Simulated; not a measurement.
## BN (P6_3/mmc): phonons and vibrational spectra

Symmetry: P6_3/mmc, No. 194, hexagonal system. Conventional cell: a = 2.504 Å, b = 2.504 Å, c = 7.037 Å, α = 90.00°, β = 90.00°, γ = 120.00°. B has 3 N at 1.45 Å nearest. N has 3 B at 1.45 Å nearest. Farther neighbours and most contacts between anions are not listed.

```yaml
method: DFT PBEsol, scalar-relativistic, plane waves, PAW
program: unnamed code
settings_of_one_run: cutoff 420 eV, 9×9×4 k-mesh, 3×3×1 q-mesh, fixed occupations
cost: 4 runs, 64 s in all on 4 threads of Arm Neoverse N1, shared host (the runs of this entry)
notes: The database entry behind the starting cell differs from later determinations by our own check (about 0.3 % short, minor phase). The program’s warnings: phonon interpolation lacks quadrupole term and vibrations at or below zero. The q mesh is too sparse to interpolate, so only the solved wavevectors are given. The program warns that the interpolation holds no quadrupole term, so branches close to Γ can be off in this crystal. With the macroscopic field of the longitudinal modes the top of the zone-centre spectrum lies at 1590 cm⁻¹, against 1362 cm⁻¹ without it. These are harmonic frequencies at zero temperature: anharmonic shifts, linewidths and thermal expansion are left out.
space_group_after_relaxation_within_0p01_a: P6_3/mmc
volume_per_atom: 9.56 Å³
gap_on_the_k_mesh: 4.38 eV
highest_optical_mode_at_the_zone_centre_no_lo_to_term: 1362 cm⁻¹
top_of_the_zone_centre_spectrum_with_the_field: 1590 cm⁻¹
lowest_optical_zone_centre_mode: 33.3 cm⁻¹
mean_high_frequency_dielectric_constant: 3.90
mean_static_dielectric_constant: 5.12
largest_born_charge_third_of_the_trace: 2.02 e
lowest_mode_on_the_q_mesh_acoustic_modes_at_gamma_apart: 33.3 cm⁻¹
imaginary_modes_on_the_3x3x1_q_mesh: none
```

The structure is a minimum as far as tested: no mode is imaginary at the 3 irreducible wavevectors of the 3×3×1 mesh, and the softest away from the acoustic zeros lies at 33 cm⁻¹. Without the field, the optical modes at Γ span 33 to 1362 cm⁻¹.

[Logs are printed without paths, hosts, clocks, repeated set-up lines and the standing remarks that a program may print on its own settings, such as how far it seeks lower states.]

[Hosts, paths, dates, database ids (printed as entryN), source tags and the programs' standing remarks are cut or masked in the printed files.]
